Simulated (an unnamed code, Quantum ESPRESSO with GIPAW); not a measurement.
## CaC2: relaxing the structure ahead of an NMR calculation

Shieldings are sensitive to bond lengths. How much do they change when the atoms of CaC2 are relaxed?

Main program and level: unnamed code; DFT, PBE, plane-wave PAW, default files, scalar-relativistic, relaxation.

**1. The structure**

The structure is tetragonal, space group I4/mmm (No. 139). Conventional cell: a = 3.869 Å, b = 3.869 Å, c = 6.404 Å, α = 90.00°, β = 90.00°, γ = 90.00°. Nearest to Ca lie 10 C at 2.58 to 2.81 Å. C has 1 C at 1.25 Å and 5 Ca at 2.58 to 2.81 Å nearest. Farther neighbours are not listed.

The unnamed code does the relaxation; the shieldings come from Quantum ESPRESSO with GIPAW.

**2. A first single point**

This run solves the electrons self-consistently at fixed geometry.

Contents of input.yaml:

```yaml
crystal:
  lattice:
    - [-1.9342985994, 1.9342985994, 3.2021112425]
    - [1.9342985994, -1.9342985994, 3.2021112425]
    - [1.9342985994, 1.9342985994, -3.2021112425]
  atoms:
    - { symbol: Ca, position: [0.0, 0.0, 0.0] }
    - { symbol: C, position: [0.40210728, 0.40210728, 0.0] }
    - { symbol: C, position: [0.59789272, 0.59789272, 0.0] }
kpoints:
  mp_grid: { grid: [9, 9, 9] }
scf:
  occupations: { method: fermi_dirac, width: 0.02 }
hamiltonian:
  xc: pbe
output:
  forces: true
  stress: true
  efg: { quadrupole_moments_barn: { Ca: -0.0408 } }
```

On the command line:

```
$ dft run input.yaml --threads 2 --pin off --max-ram 4096MiB --backend cpu --events-out ev --progress --plain --runs-dir out
```

Numbers of over 12 decimals in the logs are rounded to 6 here.

What it wrote:

```text
Engine: dft, aarch64-unknown-linux-gnu
Pseudopotentials: kind: paw
Pseudopotential: Ca, paw, valence charge 10, recommended cutoff 420 eV (normal), Ca.paw
Pseudopotential: C, paw, valence charge 4, recommended cutoff 420 eV (normal), C.paw
Functional definition: PBE
  parameter kappa = 0.804
  parameter beta = 0.066725
  exchange = pbe_x(kappa = kappa, mu = beta*pi^2/3)
  correlation = pbe_c(beta = beta)
Crystal: 3 atoms, lattice volume = 47.923 Å³
Basis set: ecut = 420 eV, 943 PW (Γ), exchange–correlation on 60×60×60 points (8 copies of the dense FFT grid, shifted against one another)
Bands: 13, of which v1, the nominal top of the filled ones, is band 9 counted from 1 (8 counted from 0)
Symmetry: 16 space group operations
Space group: I4/mmm (ITA 139), of the structure as read, at distance tolerance 3.6e-5 Å
k-points: 75 of 729
Non-local potential: Ca, projectors of the file, l = 0: 3, l = 1: 2, l = 2: 2
Non-local potential: C, projectors of the file, l = 0: 2, l = 1: 2, l = 2: 1
PAW form: soft (Blöchl's): semilocal exchange-correlation on the pseudo side does not see the compensation charge
PAW one-centre angular grid: Ca, 110 points (default); XC on 64 Gauss nodes
PAW one-centre angular grid: C, 110 points (default); XC on 64 Gauss nodes
Initial density: superposition of atomic densities (neutral atoms: chi_scale 0, normalization atom), corrected by the library's trained network
Initial wavefunctions: pseudopotential atomic-orbital guess
Functional: x = pbe(κ = 0.804, μ = 0.219515), c = pbe(β = 0.066725)
SCF iter   1: F=—  HF=-2318.703029 eV  |F-HF|=—  |Δ(HF+E_count)|=         —  Δρ=1.51e-3  dr2=6.13e-4  ethr=1.77e-3  ⟨swp⟩=6.4  Hψ=6334  notcnv=0
preconditioner: auto → none  [insulator: Δε(μ)=1.382 eV  Ē_g=15.495 eV  σ=0.020 eV  W_gap=1.00  n_scr=14 (ndim 8)  ℏωp=21.5 eV  f_vac=0.000  D(μ)=0.00/eV (n_scr^D=0)  ε∞_Penn≈2.9]
SCF iter   2: F=—  HF=-2318.704779 eV  |F-HF|=—  |Δ(HF+E_count)|=   1.75e-3  Δρ=9.63e-4  dr2=3.05e-4  ethr=3.41e-6  ⟨swp⟩=3.0  Hψ=2683  notcnv=0
SCF iter   3: F=—  HF=-2318.705404 eV  |F-HF|=—  |Δ(HF+E_count)|=   6.25e-4  Δρ=4.26e-4  dr2=2.97e-5  ethr=1.70e-6  ⟨swp⟩=2.0  Hψ=1451  notcnv=0
SCF iter   4: F=—  HF=-2318.705609 eV  |F-HF|=—  |Δ(HF+E_count)|=   2.05e-4  Δρ=1.41e-4  dr2=5.95e-6  ethr=1.65e-7  ⟨swp⟩=2.0  Hψ=1268  notcnv=0
SCF iter   5: F=—  HF=-2318.705637 eV  |F-HF|=—  |Δ(HF+E_count)|=   2.80e-5  Δρ=4.76e-5  dr2=1.95e-6  ethr=3.31e-8  ⟨swp⟩=2.1  Hψ=1291  notcnv=0
SCF iter   6: F=—  HF=-2318.705637 eV  |F-HF|=—  |Δ(HF+E_count)|=   4.78e-7  Δρ=1.93e-5  dr2=3.39e-7  ethr=1.08e-8  ⟨swp⟩=2.2  Hψ=1270  notcnv=0
SCF iter   7: F=-2318.705637 eV  HF=-2318.705637 eV  |F-HF|=2.92e-9  |Δ(HF+E_count)|=   1.16e-7  Δρ=1.98e-6  dr2=3.55e-9  ethr=5.56e-10  ⟨swp⟩=5.0  Hψ=3283  notcnv=0
SCF 1 converged in 7 iterations: F = -2318.705637 eV  dr2 = 3.55e-9
[...]
SCF converged after 7 iterations
Free energy (F): -2318.705637 eV
Harris-Foulkes:  -2318.705637 eV  (|F-HF|=2.92e-9)
Internal energy: -2318.705637 eV  (E = F + TS)
E sigma→0 (E₀):  -2318.705637 eV
Fermi energy:    5.606973 eV
--- Per-component energies (eV) ---
  E_band       = -151.571929
  E_kinetic    = 451.291934
  E_local      = -959.292056  (includes V_loc(G=0)·N_el)
  E_nonlocal   = 119.733159
  E_hartree    = 301.060394
  E_xc         = -232.301711
  E_vxc        = -288.589988  (∫ρ·V_xc dr)
  E_paw        = -1056.035491  (= ΣΔE_a)
  E_vpaw       = -76.835777  (= ΣTr[D̂ρ^β])
  E_aug_tail   = 0.000007  (compensation charges beyond the density's cutoff)
  E_ewald      = -943.161873
  E_smearing   = -0.000000  (= −TS)
  E_closure    = -0.000000  (closes the sum)
  Σ components = -2318.705637   (vs F -2318.705637, Δ=0.00e0)
--- Forces (eV/Å), atoms counted from 1 ---
  atom   1  Ca    -0.00000000     0.00000000     0.00000000
  atom   2  C     -0.00000000     0.00000000    -0.50547566
  atom   3  C      0.00000000    -0.00000000     0.50547566
  max |Σ_I F_I| component: 1.97e-31 eV/Å
--- Stress (GPa, compression-positive) ---
        0.617884       0.000000       0.000000
        0.000000       0.617884       0.000000
       -0.000000      -0.000000       1.682727
  P = ⅓ Tr σ = 0.9728 GPa (9.728 kbar)
--- PAW observables at the nuclei: V_zz in 10²¹ V/m², potentials from the cell's mean, atoms counted from 1 ---
  atom   1  Ca V_zz =    -3.959799   η = 0.0000   by run symmetry: allowed   C_q = +3.9065 MHz
            electrostatic potential = -2212.613884 V   contact ρ = none
  atom   2  C  V_zz =    -6.886027   η = 0.0000   by run symmetry: allowed
            electrostatic potential = -414.250226 V   contact ρ = none
  atom   3  C  V_zz =    -6.886027   η = 0.0000   by run symmetry: allowed
            electrostatic potential = -414.250226 V   contact ρ = none
```

The job ended after 1.4 s (2 threads of Arm Neoverse V2, shared host; peak memory 0.35 GiB).

| Property | Result |
| --- | --- |
| free energy | -2318.7056 eV |
| Fermi energy | 5.607 eV |
| gap by band count | 1.379 eV |
| electrons | 18 |
| symmetry operations | 16 |
| pressure | 0.9728 GPa |

Forces of up to 0.51 eV/Å remain, so this geometry is not at rest at this level.

**3. Relaxing the atoms**

The atoms that the input leaves free are moved downhill until their forces fall under the threshold; the cell stays fixed.

input.yaml, the sections that differ from step 2:

```yaml
scf:
  occupations: { method: fixed }
relax:
  f_tol: 0.015
  max_steps: 80
output:
  forces: true
# crystal, kpoints, hamiltonian: as in step 2
```

What it wrote:

```text
[...]
Crystal: 3 atoms, lattice volume = 47.923 Å³
Basis set: ecut = 420 eV, 943 PW (Γ), exchange–correlation on 60×60×60 points (8 copies of the dense FFT grid, shifted against one another)
Bands: 13, of which v1, the nominal top of the filled ones, is band 9 counted from 1 (8 counted from 0)
[... 1 set-up line as in the run before ...]
[...]
k-points: 75 of 729
[...]
SCF iter   1: F=—  HF=-2318.702950 eV  |F-HF|=—  |Δ(HF+E_count)|=         —  Δρ=1.51e-3  dr2=6.01e-4  ethr=1.77e-3  ⟨swp⟩=4.2  Hψ=5269  notcnv=0  defer=47
[...]
SCF iter   6: F=-2318.705637 eV  HF=-2318.705637 eV  |F-HF|=2.52e-7  |Δ(HF+E_count)|=   3.68e-7  Δρ=1.92e-5  dr2=3.10e-7  ethr=1.43e-8  ⟨swp⟩=2.7  Hψ=3306  notcnv=0
SCF 1 converged in 6 iterations: F = -2318.705637 eV  dr2 = 3.10e-7
[...]
relax step   1: F+E_penalty+E_count = -2318.70563686 eV  Δ(F+E_penalty+E_count) = +0.000e0 eV  max|allowed force component| = 5.041e-1 eV/Å  Δτ_max = 0.0000 Å  (6 SCF iters, dr2 threshold 5.63e-6 eV, accepted)
[...]
relax step   2: F+E_penalty+E_count = -2318.70722951 eV  Δ(F+E_penalty+E_count) = -1.593e-3 eV  max|allowed force component| = 7.809e-2 eV/Å  Δτ_max = 0.0027 Å  (4 SCF iters, dr2 threshold 1.59e-5 eV, accepted)
[...]
relax step   3: F+E_penalty+E_count = -2318.70726941 eV  Δ(F+E_penalty+E_count) = -3.990e-5 eV  max|allowed force component| = 1.178e-3 eV/Å  Δτ_max = 0.0005 Å  (3 SCF iters, dr2 threshold 3.81e-7 eV, accepted)
[...]
relax step   4: F+E_penalty+E_count = -2318.70726942 eV  Δ(F+E_penalty+E_count) = -1.493e-8 eV  max|allowed force component| = 6.674e-4 eV/Å  Δτ_max = 0.0000 Å  (2 SCF iters, accepted)
SCF converged after 2 iterations
Free energy (F): -2318.707269 eV
[...]
Internal energy: -2318.707269 eV  (E = F + TS)
E sigma→0 (E₀):  -2318.707269 eV
Fermi energy:    4.923871 eV
[...]
--- Forces (eV/Å), atoms counted from 1 ---
  atom   1  Ca     0.00000000     0.00000000     0.00000000
  atom   2  C     -0.00000000     0.00000000    -0.00066742
  atom   3  C     -0.00000000    -0.00000000     0.00066742
  max |Σ_I F_I| component: 1.94e-16 eV/Å
--- Relaxed structure (4 steps of the walk, 4 accepted, 0 SCFs on fresh bases) ---
  F+E_penalty+E_count = -2318.70726942 eV   max|allowed force component| = 6.674e-4 eV/Å
  atoms:
    - { symbol: Ca, position: [0, 0, 0] }
    - { symbol: C, position: [0.401601, 0.401601, 0] }
    - { symbol: C, position: [0.598399, 0.598399, 0] }
```

The job ended after 2.7 s (2 threads; peak memory 0.33 GiB; 5.2 s of CPU time).

The steps of the relaxation:

```
step  energy less that of the first step (eV)  largest force component (eV/Å)
   1                                   0.0000                          0.5041
   2                                  -0.0016                          0.0781
   3                                  -0.0016                          0.0012
   4                                  -0.0016                          0.0007
```

Forces are held to the 16 operations that the run works with; a distortion that breaks them can't arise in this run.

The relaxation ends 0.5 meV an atom lower, with a largest force component of 6.7e-4 eV/Å.

**4. Shieldings on the relaxed structure**

The current that a uniform magnetic field induces gives the shielding at each nucleus.

pw.x and gipaw.x (a patched development version of Quantum ESPRESSO), PBE, 55 Ry, mesh 9×9×9.

Contents of nmr.in:

```
&inputgipaw
  job = 'nmr'
  prefix = 'x'
  tmp_dir = './tmp/'
  restart_mode = 'from_scratch'
  verbosity = 'low'
  q_gipaw = 0.01
  spline_ps = .true.
  conv_threshold = 1.0d-14
  use_nmr_macroscopic_shape = .true.
  pawproj(1) = .true.
  pawproj(2) = .true.
/
```

On the command line:

```
$ mpirun -np 2 gipaw.x -in nmr.in > nmr.out
```

What it wrote:

```text
[a note of our patched build left out]

     Parallelizing q-star over 1 images

     IMPORTANT: XC functional enforced from input :
     Exchange-correlation= PBE
                           (   1   4   3   4   0   0   0)
     Any further DFT definition will be discarded
     Please, verify this is what you really want

     Check: negative core charge=   -0.000008
[...]
projs nearly linearly dependent: l=0  n1,n2= 1, 2  s=  0.99170024
[...]
alpha_pv=     77.9966 eV

     spline_ps is .false., expect some extrapolation errors

     q-space interpolation up to    66.00 Rydberg

     GIPAW job: nmr
     NMR macroscopic correction: yes
             0.6667          0.0000          0.0000
             0.0000          0.6667          0.0000
             0.0000          0.0000          0.6667
[...]
Computing the magnetic susceptibility     isolve=0    ethr=  0.1000E-13
     Starting from scratch
     k-point #    1 of    75      pool #  1
[...]
End of magnetic susceptibility calculation
[...]
Atom  2  C   pos: ( -0.000000  0.000000  0.610698)  para_oo sigma:          -0.42
[...]
Atom  3  C   pos: (  0.000000  0.000000  0.909961)  para_oo sigma:          -0.42
[...]
Paramagnetic US L_R Q_R contribution in ppm:

     Atom  1  Ca  pos: (  0.000000  0.000000  0.000000)  para_lq sigma:         274.29
[...]
Atom  2  C   pos: ( -0.000000  0.000000  0.610698)  para_lq sigma:         -22.05
[...]
Atom  3  C   pos: (  0.000000  0.000000  0.909961)  para_lq sigma:         -22.05
[...]
Total NMR chemical shifts in ppm: ---------------------------------------
     (adopting the Simpson convention for anisotropy and asymmetry)-----------

     Atom  1  Ca  pos: (  0.000000  0.000000  0.000000)  Total sigma:        1033.10
[...]
Ca      1    anisotropy:     22.05    eta:    0.0000
[...]
Atom  2  C   pos: ( -0.000000  0.000000  0.610698)  Total sigma:         -55.00
[...]
C       2    anisotropy:    369.81    eta:    0.0000
[...]
Atom  3  C   pos: (  0.000000  0.000000  0.909961)  Total sigma:         -55.00
[...]
```

Before and after, with the shape term (4.6 ppm in this log) taken off:

```
site  atom no.  mean bond before (Å)  after (Å)  σ_iso before (ppm)  after (ppm)
  Ca         1                 2.760      2.760              1028.9       1028.5
   C         2                 1.254      1.260               -57.0        -59.6
```

**5. Results**

| Item | Value |
| --- | --- |
| σ_iso of Ca | 1029 ppm |
| σ_iso of C | -59.6 ppm |

The largest change of shielding is -2.5 ppm, on C. The largest move of an atom is 0.003 Å in the cell's frame. This build of gipaw.x prints that it is not audited and that its numbers are no references by themselves. The session's other runs are not shown; 1 of its 17 runs failed.

[Banner, clock, file and message-heading lines were taken out of the pw.x and gipaw.x logs.]

[Logs are printed without paths, hosts, clocks, repeated set-up lines and the standing remarks that a program may print on its own settings, such as how far it seeks lower states.]

[Hosts, paths, dates, database ids (printed as entryN), source tags and the programs' standing remarks are cut or masked in the printed files.]

[This study's Quantum ESPRESSO runs used a patched development version (8.0dev).]
